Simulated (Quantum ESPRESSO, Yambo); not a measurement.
Planning a run of Yambo 5.3.0 on CsI (Pm-3m). The input:

```
HF_and_locXC
gw0
dyson
ppa
em1d
rim_cut
RandQpts= 1000000
RandGvec= 1 RL
EXXRLvcs= 76 Ry
VXCRLvcs= 304 Ry
Chimod= "HARTREE"
% BndsRnXp
 1 | 82 |
%
NGsBlkXp= 6.5 Ry
% LongDrXp
 1 | 1 | 1 |
%
% GbndRnge
 1 | 82 |
%
DysSolver= "n"
ExtendOut
PPAPntXp= 27.21138 eV
% QPkrange
 1 | 10 | 11 | 21 |
%
GfnQPdb= "E < ./gw1/ndb.QP"
```

```sh
OMP_NUM_THREADS=1 mpirun -n 4 yambo -F gw2.in -J gw2,gw1_W -C gw2 > gw2.log
```

The stored states that it reads are on a 4×4×4 mesh. Symmetry: Pm-3m, No. 221, cubic system. Conventional cell: a = 4.567 Å, b = 4.567 Å, c = 4.567 Å, α = 90.00°, β = 90.00°, γ = 90.00°. Nearest to Cs lie 8 I at 3.95 Å. I has 8 Cs at 3.95 Å nearest. Farther neighbours and most contacts between anions are not listed.

How long will it take on 4 MPI ranks of Arm Neoverse V2, shared host, and how much memory?

It took 3.6 min; on shared hardware allow 1.8 min to 7.1 min. Peak host memory was 2.1 GiB.

The screening grows as filled bands × empty bands × pairs of k points, times the square of the screening basis for the matrix.

[Paths, hosts, dates, memory and timing lines, banners, echoed tables and standing remarks are left out of the program output.]

[Logs are printed without paths, hosts, clocks, repeated set-up lines and the standing remarks that a program may print on its own settings, such as how far it seeks lower states.]

[Runs of the session that timed out or met a known fault of the program may be left out.]

[Hosts, paths, dates, database ids (printed as entryN), source tags and the programs' standing remarks are cut or masked in the printed files.]

[This study's Quantum ESPRESSO runs used version 7.5.]
